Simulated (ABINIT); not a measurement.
# LiF (Griceite): a self-consistent loop beyond G0W0, cycle by cycle, part 4 of 5

Aim: iterate the self-energy on LiF (Griceite) and follow the gap from cycle to cycle.

ABINIT 10.8.3; PBE and many-body steps on it, plane waves. Known limits of the many-body steps: not at the basis limit.

So far. Step 20 (QSGW, cycle 6): Against the cycle before, the gap moves by −0.020 eV.

**21. Screening, 6×6×6 mesh, 80 bands, screening to 217.7 eV**

This step: RPA screening on PBE, plane waves, norm-conserving pseudopotentials.

File run.abi:

```
acell 3*1.0 Angstrom
rprim 
  -0.000000000000 2.014000000000 2.014000000000
  2.014000000000 -0.000000000000 2.014000000000
  2.014000000000 2.014000000000 -0.000000000000
ntypat 2
znucl 3 9
natom 2
typat 1 2
xred 
  0.000000000000 0.000000000000 0.000000000000
  0.500000000000 0.500000000000 0.500000000000
pp_dirpath "pseudos"
pseudos "Li.upf, F.upf"
ecut 36
ngkpt 6 6 6
nshiftk 1
shiftk 0 0 0
kptopt 1
chksymbreak 0
istwfk *1
occopt 1
irdwfk 1
optdriver 3
nband 80
ecuteps 8
inclvkb 2
awtr 1
symchi 1
gwcalctyp 28
mbpt_sciss 6.778 eV
nqptdm 1
qptdm 
  0 0 0
indata_prefix "in"
outdata_prefix "out"
tmpdata_prefix "tmp"
```

Run with:

```
$ OMP_NUM_THREADS=1 mpirun -n 4 abinit run.abi > log
```

What it wrote:

```text
.Version 10.8.3 of ABINIT. v10.8.2 released Aug 2026.

 Symmetries : space group Fm -3 m (#225); Bravais cF (face-center cubic)
[... echo of the input left out ...]
== DATASET  1 ==================================================================
-   mpi_nproc: 4, omp_nthreads: 1 (-1 if OMP is not activated)

--- !DatasetInfo
iteration_state: {dtset: 1, }
dimensions: {natom: 2, nkpt: 16, mband: 80, nsppol: 1, nspinor: 1, nspden: 1, mpw: 1158, }
cutoff_energies: {ecut:  36.0, pawecutdg:  -1.0, }
[...]
[... chi0 elements left out ...]
 For q-point:  0.000010 0.000020 0.000030
  dielectric constant =   1.7055
  dielectric constant without local fields =   1.7750

  Average fulfillment of the sum rule on Im[epsilon] for q-point    1 :     83.96  [%]
[... wings left out ...]
== END DATASET(S) ==============================================================
================================================================================

 -outvars: echo values of variables after computation  --------
           etotal      0.0000000000E+00
            nband          80
             nkpt          16
          spgroup         225
 [... the other variables as echoed above ...]

 Calculation completed.
```

It took 5 s on 4 MPI ranks of Intel Xeon Platinum 8175M at 2.50GHz (Skylake/Cascade Lake), shared host; peak memory 0.34 GiB.

Numbers from this step:

| Quantity | Value |
| --- | --- |
| ε∞ with local fields, on this mesh, along the program's q direction | 1.706 |
| the same without local fields | 1.775 |
| plasma frequency | 29.05 eV |
| plane waves in the screening matrix | 113 |

This screening uses the functional's bands under a rigid shift, the mean opening of the cycle before.

**22. Screening, 6×6×6 mesh, 80 bands, screening to 217.7 eV**

This step: RPA screening on PBE from quasiparticle energies and orbitals, plane waves, norm-conserving pseudopotentials.

run.abi, as its differences from that of step 21:

```diff
@@ -29,7 +29,21 @@
 symchi 1
+irdqps 1
 gwcalctyp 28
-mbpt_sciss 6.778 eV
-nqptdm 1
+nqptdm 15
 qptdm 
-  0 0 0
+  0.1666666667 0.0000000000 0.0000000000
+  0.3333333333 0.0000000000 0.0000000000
+  0.5000000000 0.0000000000 0.0000000000
+  0.1666666667 0.1666666667 0.0000000000
+  0.3333333333 0.1666666667 0.0000000000
+  0.5000000000 0.1666666667 0.0000000000
+  -0.3333333333 0.1666666667 0.0000000000
+  -0.1666666667 0.1666666667 0.0000000000
+  0.3333333333 0.3333333333 0.0000000000
+  0.5000000000 0.3333333333 0.0000000000
+  -0.3333333333 0.3333333333 0.0000000000
+  0.5000000000 0.5000000000 0.0000000000
+  0.5000000000 0.3333333333 0.1666666667
+  -0.3333333333 0.3333333333 0.1666666667
+  -0.3333333333 0.5000000000 0.1666666667
 indata_prefix "in"
```

File mrgscr.stdin:

```
2
merged
q0_SCR
out_SCR
1
```

Run with:

```
$ OMP_NUM_THREADS=1 mpirun -n 4 abinit run.abi > log; mrgscr < mrgscr.stdin
```

What it wrote:

```text
.Version 10.8.3 of ABINIT. v10.8.2 released Aug 2026.

 Symmetries : space group Fm -3 m (#225); Bravais cF (face-center cubic)
[... echo of the input left out ...]
== DATASET  1 ==================================================================
-   mpi_nproc: 4, omp_nthreads: 1 (-1 if OMP is not activated)

--- !DatasetInfo
iteration_state: {dtset: 1, }
dimensions: {natom: 2, nkpt: 16, mband: 80, nsppol: 1, nspinor: 1, nspden: 1, mpw: 1158, }
cutoff_energies: {ecut:  36.0, pawecutdg:  -1.0, }
[...]
q-point number  1        q = ( 0.166667, 0.000000, 0.000000) [r.l.u.]
--------------------------------------------------------------------------------
[... chi0 elements left out ...]
  Average fulfillment of the sum rule on Im[epsilon] for q-point    2 :    106.93  [%]

--------------------------------------------------------------------------------
  q-point number  2        q = ( 0.333333, 0.000000, 0.000000) [r.l.u.]
--------------------------------------------------------------------------------
[... chi0 elements left out ...]
  Average fulfillment of the sum rule on Im[epsilon] for q-point    3 :     98.30  [%]

 [... 13 further q-points ...]
```

Wall time 82 s (4 MPI ranks); peak memory 0.69 GiB.

This step gave:

- plasma frequency: 29.05 eV
- plane waves in the screening matrix: 113

This screening reads the quasiparticle levels of the cycle before.

**23. QSGW, cycle 7**

This step: QSGW on PBE, plane waves, norm-conserving pseudopotentials.

run.abi, as its differences from that of step 22:

```diff
@@ -23,12 +23,10 @@
 irdwfk 1
-optdriver 3
+optdriver 4
 nband 80
-ecuteps 8
-inclvkb 2
-awtr 1
-symchi 1
-irdqps 1
 gwcalctyp 28
-nqptdm 15
-qptdm 
+ecutsigx 36
+symsigma 0
+nkptgw 16
+kptgw 
+  0.0000000000 0.0000000000 0.0000000000
   0.1666666667 0.0000000000 0.0000000000
@@ -48,2 +46,24 @@
   -0.3333333333 0.5000000000 0.1666666667
+bdgw 
+  1 12
+  1 12
+  1 12
+  1 12
+  1 12
+  1 12
+  1 12
+  1 12
+  1 12
+  1 12
+  1 12
+  1 12
+  1 12
+  1 12
+  1 12
+  1 12
+ecuteps 8
+irdscr 1
+ppmodel 1
+irdqps 1
+rhoqpmix 0.3
 indata_prefix "in"
```

Run with:

```
$ OMP_NUM_THREADS=1 mpirun -n 4 abinit run.abi > log
```

What it wrote:

```text
.Version 10.8.3 of ABINIT. v10.8.2 released Aug 2026.

 Symmetries : space group Fm -3 m (#225); Bravais cF (face-center cubic)
[... echo of the input left out ...]
== DATASET  1 ==================================================================
-   mpi_nproc: 4, omp_nthreads: 1 (-1 if OMP is not activated)

--- !DatasetInfo
iteration_state: {dtset: 1, }
dimensions: {natom: 2, nkpt: 16, mband: 80, nsppol: 1, nspinor: 1, nspden: 1, mpw: 1158, }
cutoff_energies: {ecut:  36.0, pawecutdg:  -1.0, }
[...]
.  kptgw no:  3; Maximum DeltaE = (   0.025  -0.023) for band index:  2
[...]
.  kptgw no: 15; Maximum DeltaE = (   0.029  -0.026) for band index:  2
.  kptgw no: 16; Maximum DeltaE = (   0.036  -0.037) for band index:  2

== END DATASET(S) ==============================================================
================================================================================

 -outvars: echo values of variables after computation  --------
           etotal      0.0000000000E+00
            nband          80
             nkpt          16
          spgroup         225
 [... the other variables as echoed above ...]

 Calculation completed.
```

It took 11 min on 4 MPI ranks; peak memory 0.82 GiB; 45 min of CPU time.

Numbers from this step:

| Quantity | Value |
| --- | --- |
| quasiparticle gap on the mesh | 15.32 eV |
| gap of the density functional on the mesh | 9.115 eV |
| k of the valence top | 0, 0, 0 |
| k of the conduction bottom | 0, 0, 0 |
| least direct quasiparticle gap on the computed points | 15.32 eV |

Against the cycle before, the gap moves by −0.031 eV.

**24. Screening, 6×6×6 mesh, 80 bands, screening to 217.7 eV**

This step: RPA screening on PBE, plane waves, norm-conserving pseudopotentials.

File run.abi:

```
acell 3*1.0 Angstrom
rprim 
  -0.000000000000 2.014000000000 2.014000000000
  2.014000000000 -0.000000000000 2.014000000000
  2.014000000000 2.014000000000 -0.000000000000
ntypat 2
znucl 3 9
natom 2
typat 1 2
xred 
  0.000000000000 0.000000000000 0.000000000000
  0.500000000000 0.500000000000 0.500000000000
pp_dirpath "pseudos"
pseudos "Li.upf, F.upf"
ecut 36
ngkpt 6 6 6
nshiftk 1
shiftk 0 0 0
kptopt 1
chksymbreak 0
istwfk *1
occopt 1
irdwfk 1
optdriver 3
nband 80
ecuteps 8
inclvkb 2
awtr 1
symchi 1
gwcalctyp 28
mbpt_sciss 6.751 eV
nqptdm 1
qptdm 
  0 0 0
indata_prefix "in"
outdata_prefix "out"
tmpdata_prefix "tmp"
```

What it wrote:

```text
.Version 10.8.3 of ABINIT. v10.8.2 released Aug 2026.

 Symmetries : space group Fm -3 m (#225); Bravais cF (face-center cubic)
[... echo of the input left out ...]
== DATASET  1 ==================================================================
-   mpi_nproc: 4, omp_nthreads: 1 (-1 if OMP is not activated)

--- !DatasetInfo
iteration_state: {dtset: 1, }
dimensions: {natom: 2, nkpt: 16, mband: 80, nsppol: 1, nspinor: 1, nspden: 1, mpw: 1158, }
cutoff_energies: {ecut:  36.0, pawecutdg:  -1.0, }
[...]
[... chi0 elements left out ...]
 For q-point:  0.000010 0.000020 0.000030
  dielectric constant =   1.7062
  dielectric constant without local fields =   1.7759

  Average fulfillment of the sum rule on Im[epsilon] for q-point    1 :     83.93  [%]
[... wings left out ...]
== END DATASET(S) ==============================================================
================================================================================

 -outvars: echo values of variables after computation  --------
           etotal      0.0000000000E+00
            nband          80
             nkpt          16
          spgroup         225
 [... the other variables as echoed above ...]

 Calculation completed.
```

Elapsed: 5.5 s, on 4 MPI ranks; peak memory 0.28 GiB; 21 s of CPU time.

This step gave:

| Item | Value |
| --- | --- |
| ε∞ with local fields, on this mesh, along the program's q direction | 1.706 |
| the same without local fields | 1.776 |
| plasma frequency | 29.05 eV |
| plane waves in the screening matrix | 113 |

This screening uses the functional's bands under a rigid shift, the mean opening of the cycle before.

**25. Screening, 6×6×6 mesh, 80 bands, screening to 217.7 eV**

This step: RPA screening on PBE from quasiparticle energies and orbitals, plane waves, norm-conserving pseudopotentials.

run.abi, as its differences from that of step 24:

```diff
@@ -29,7 +29,21 @@
 symchi 1
+irdqps 1
 gwcalctyp 28
-mbpt_sciss 6.751 eV
-nqptdm 1
+nqptdm 15
 qptdm 
-  0 0 0
+  0.1666666667 0.0000000000 0.0000000000
+  0.3333333333 0.0000000000 0.0000000000
+  0.5000000000 0.0000000000 0.0000000000
+  0.1666666667 0.1666666667 0.0000000000
+  0.3333333333 0.1666666667 0.0000000000
+  0.5000000000 0.1666666667 0.0000000000
+  -0.3333333333 0.1666666667 0.0000000000
+  -0.1666666667 0.1666666667 0.0000000000
+  0.3333333333 0.3333333333 0.0000000000
+  0.5000000000 0.3333333333 0.0000000000
+  -0.3333333333 0.3333333333 0.0000000000
+  0.5000000000 0.5000000000 0.0000000000
+  0.5000000000 0.3333333333 0.1666666667
+  -0.3333333333 0.3333333333 0.1666666667
+  -0.3333333333 0.5000000000 0.1666666667
 indata_prefix "in"
```

mrgscr.stdin is that of step 22.

Run with:

```
$ OMP_NUM_THREADS=1 mpirun -n 4 abinit run.abi > log; mrgscr < mrgscr.stdin
```

What it wrote:

```text
.Version 10.8.3 of ABINIT. v10.8.2 released Aug 2026.

 Symmetries : space group Fm -3 m (#225); Bravais cF (face-center cubic)
[... echo of the input left out ...]
== DATASET  1 ==================================================================
-   mpi_nproc: 4, omp_nthreads: 1 (-1 if OMP is not activated)

--- !DatasetInfo
iteration_state: {dtset: 1, }
dimensions: {natom: 2, nkpt: 16, mband: 80, nsppol: 1, nspinor: 1, nspden: 1, mpw: 1158, }
cutoff_energies: {ecut:  36.0, pawecutdg:  -1.0, }
[...]
q-point number  1        q = ( 0.166667, 0.000000, 0.000000) [r.l.u.]
--------------------------------------------------------------------------------
[... chi0 elements left out ...]
  Average fulfillment of the sum rule on Im[epsilon] for q-point    2 :    106.94  [%]

--------------------------------------------------------------------------------
  q-point number  2        q = ( 0.333333, 0.000000, 0.000000) [r.l.u.]
--------------------------------------------------------------------------------
[... chi0 elements left out ...]
  Average fulfillment of the sum rule on Im[epsilon] for q-point    3 :     98.30  [%]

 [... 13 further q-points ...]
```

Elapsed: 84 s, on 4 MPI ranks; peak memory 0.69 GiB; 5.6 min of CPU time.

Numbers from this step:

```yaml
plasma_frequency: 29.05 eV
plane_waves_in_the_screening_matrix: 113
```

This screening reads the quasiparticle levels of the cycle before.

**26. QSGW, cycle 8**

This step: QSGW on PBE, plane waves, norm-conserving pseudopotentials.

run.abi, as its differences from that of step 25:

```diff
@@ -23,12 +23,10 @@
 irdwfk 1
-optdriver 3
+optdriver 4
 nband 80
-ecuteps 8
-inclvkb 2
-awtr 1
-symchi 1
-irdqps 1
 gwcalctyp 28
-nqptdm 15
-qptdm 
+ecutsigx 36
+symsigma 0
+nkptgw 16
+kptgw 
+  0.0000000000 0.0000000000 0.0000000000
   0.1666666667 0.0000000000 0.0000000000
@@ -48,2 +46,24 @@
   -0.3333333333 0.5000000000 0.1666666667
+bdgw 
+  1 12
+  1 12
+  1 12
+  1 12
+  1 12
+  1 12
+  1 12
+  1 12
+  1 12
+  1 12
+  1 12
+  1 12
+  1 12
+  1 12
+  1 12
+  1 12
+ecuteps 8
+irdscr 1
+ppmodel 1
+irdqps 1
+rhoqpmix 0.3
 indata_prefix "in"
```

Run with:

```
$ OMP_NUM_THREADS=1 mpirun -n 4 abinit run.abi > log
```

What it wrote:

```text
.Version 10.8.3 of ABINIT. v10.8.2 released Aug 2026.

 Symmetries : space group Fm -3 m (#225); Bravais cF (face-center cubic)
[... echo of the input left out ...]
== DATASET  1 ==================================================================
-   mpi_nproc: 4, omp_nthreads: 1 (-1 if OMP is not activated)

--- !DatasetInfo
iteration_state: {dtset: 1, }
dimensions: {natom: 2, nkpt: 16, mband: 80, nsppol: 1, nspinor: 1, nspden: 1, mpw: 1158, }
cutoff_energies: {ecut:  36.0, pawecutdg:  -1.0, }
[...]
.  kptgw no:  3; Maximum DeltaE = (   0.028  -0.019) for band index:  2
[...]
.  kptgw no: 15; Maximum DeltaE = (   0.023  -0.028) for band index:  2
.  kptgw no: 16; Maximum DeltaE = (  -0.002   0.049) for band index:  1

== END DATASET(S) ==============================================================
================================================================================

 -outvars: echo values of variables after computation  --------
           etotal      0.0000000000E+00
            nband          80
             nkpt          16
          spgroup         225
 [... the other variables as echoed above ...]

 Calculation completed.
```

Wall time 11 min (4 MPI ranks); peak memory 0.82 GiB.

Numbers from this step:

| Property | Result |
| --- | --- |
| quasiparticle gap on the mesh | 15.30 eV |
| gap of the density functional on the mesh | 9.115 eV |
| k of the valence top | 0, 0, 0 |
| k of the conduction bottom | 0, 0, 0 |
| least direct quasiparticle gap on the computed points | 15.30 eV |

Against the cycle before, the gap moves by −0.021 eV.

**27. Screening, 6×6×6 mesh, 80 bands, screening to 217.7 eV**

This step: RPA screening on PBE, plane waves, norm-conserving pseudopotentials.

File run.abi:

```
acell 3*1.0 Angstrom
rprim 
  -0.000000000000 2.014000000000 2.014000000000
  2.014000000000 -0.000000000000 2.014000000000
  2.014000000000 2.014000000000 -0.000000000000
ntypat 2
znucl 3 9
natom 2
typat 1 2
xred 
  0.000000000000 0.000000000000 0.000000000000
  0.500000000000 0.500000000000 0.500000000000
pp_dirpath "pseudos"
pseudos "Li.upf, F.upf"
ecut 36
ngkpt 6 6 6
nshiftk 1
shiftk 0 0 0
kptopt 1
chksymbreak 0
istwfk *1
occopt 1
irdwfk 1
optdriver 3
nband 80
ecuteps 8
inclvkb 2
awtr 1
symchi 1
gwcalctyp 28
mbpt_sciss 6.732 eV
nqptdm 1
qptdm 
  0 0 0
indata_prefix "in"
outdata_prefix "out"
tmpdata_prefix "tmp"
```

What it wrote:

```text
.Version 10.8.3 of ABINIT. v10.8.2 released Aug 2026.

 Symmetries : space group Fm -3 m (#225); Bravais cF (face-center cubic)
[... echo of the input left out ...]
== DATASET  1 ==================================================================
-   mpi_nproc: 4, omp_nthreads: 1 (-1 if OMP is not activated)

--- !DatasetInfo
iteration_state: {dtset: 1, }
dimensions: {natom: 2, nkpt: 16, mband: 80, nsppol: 1, nspinor: 1, nspden: 1, mpw: 1158, }
cutoff_energies: {ecut:  36.0, pawecutdg:  -1.0, }
[...]
[... chi0 elements left out ...]
 For q-point:  0.000010 0.000020 0.000030
  dielectric constant =   1.7067
  dielectric constant without local fields =   1.7764

  Average fulfillment of the sum rule on Im[epsilon] for q-point    1 :     83.91  [%]
[... wings left out ...]
== END DATASET(S) ==============================================================
================================================================================

 -outvars: echo values of variables after computation  --------
           etotal      0.0000000000E+00
            nband          80
             nkpt          16
          spgroup         225
 [... the other variables as echoed above ...]

 Calculation completed.
```

Elapsed: 5 s, on 4 MPI ranks; peak memory 0.37 GiB.

This step gave:

- ε∞ with local fields, on this mesh, along the program's q direction: 1.707
- the same without local fields: 1.776
- plasma frequency: 29.05 eV
- plane waves in the screening matrix: 113

This screening uses the functional's bands under a rigid shift, the mean opening of the cycle before.

(Continued in part 5 of 5.)

[Paths, hosts, dates, memory and timing lines, banners, echoed tables and standing remarks are left out of the program output.]

[Logs are printed without paths, hosts, clocks, repeated set-up lines and the standing remarks that a program may print on its own settings, such as how far it seeks lower states.]

[Runs of the session that timed out or met a known fault of the program may be left out.]

[Hosts, paths, dates, database ids (printed as entryN), source tags and the programs' standing remarks are cut or masked in the printed files.]

[G0W0 gaps are taken among the corrected bands and points alone; a level outside them can change the order at an edge.]

[Where the unnamed code stands beside ABINIT at settings called matched, ABINIT's density can come from a denser mesh and the files from another edition; pairs whose starting gaps differed by over 0.03 eV were left out, so agreement reads better than it is.]
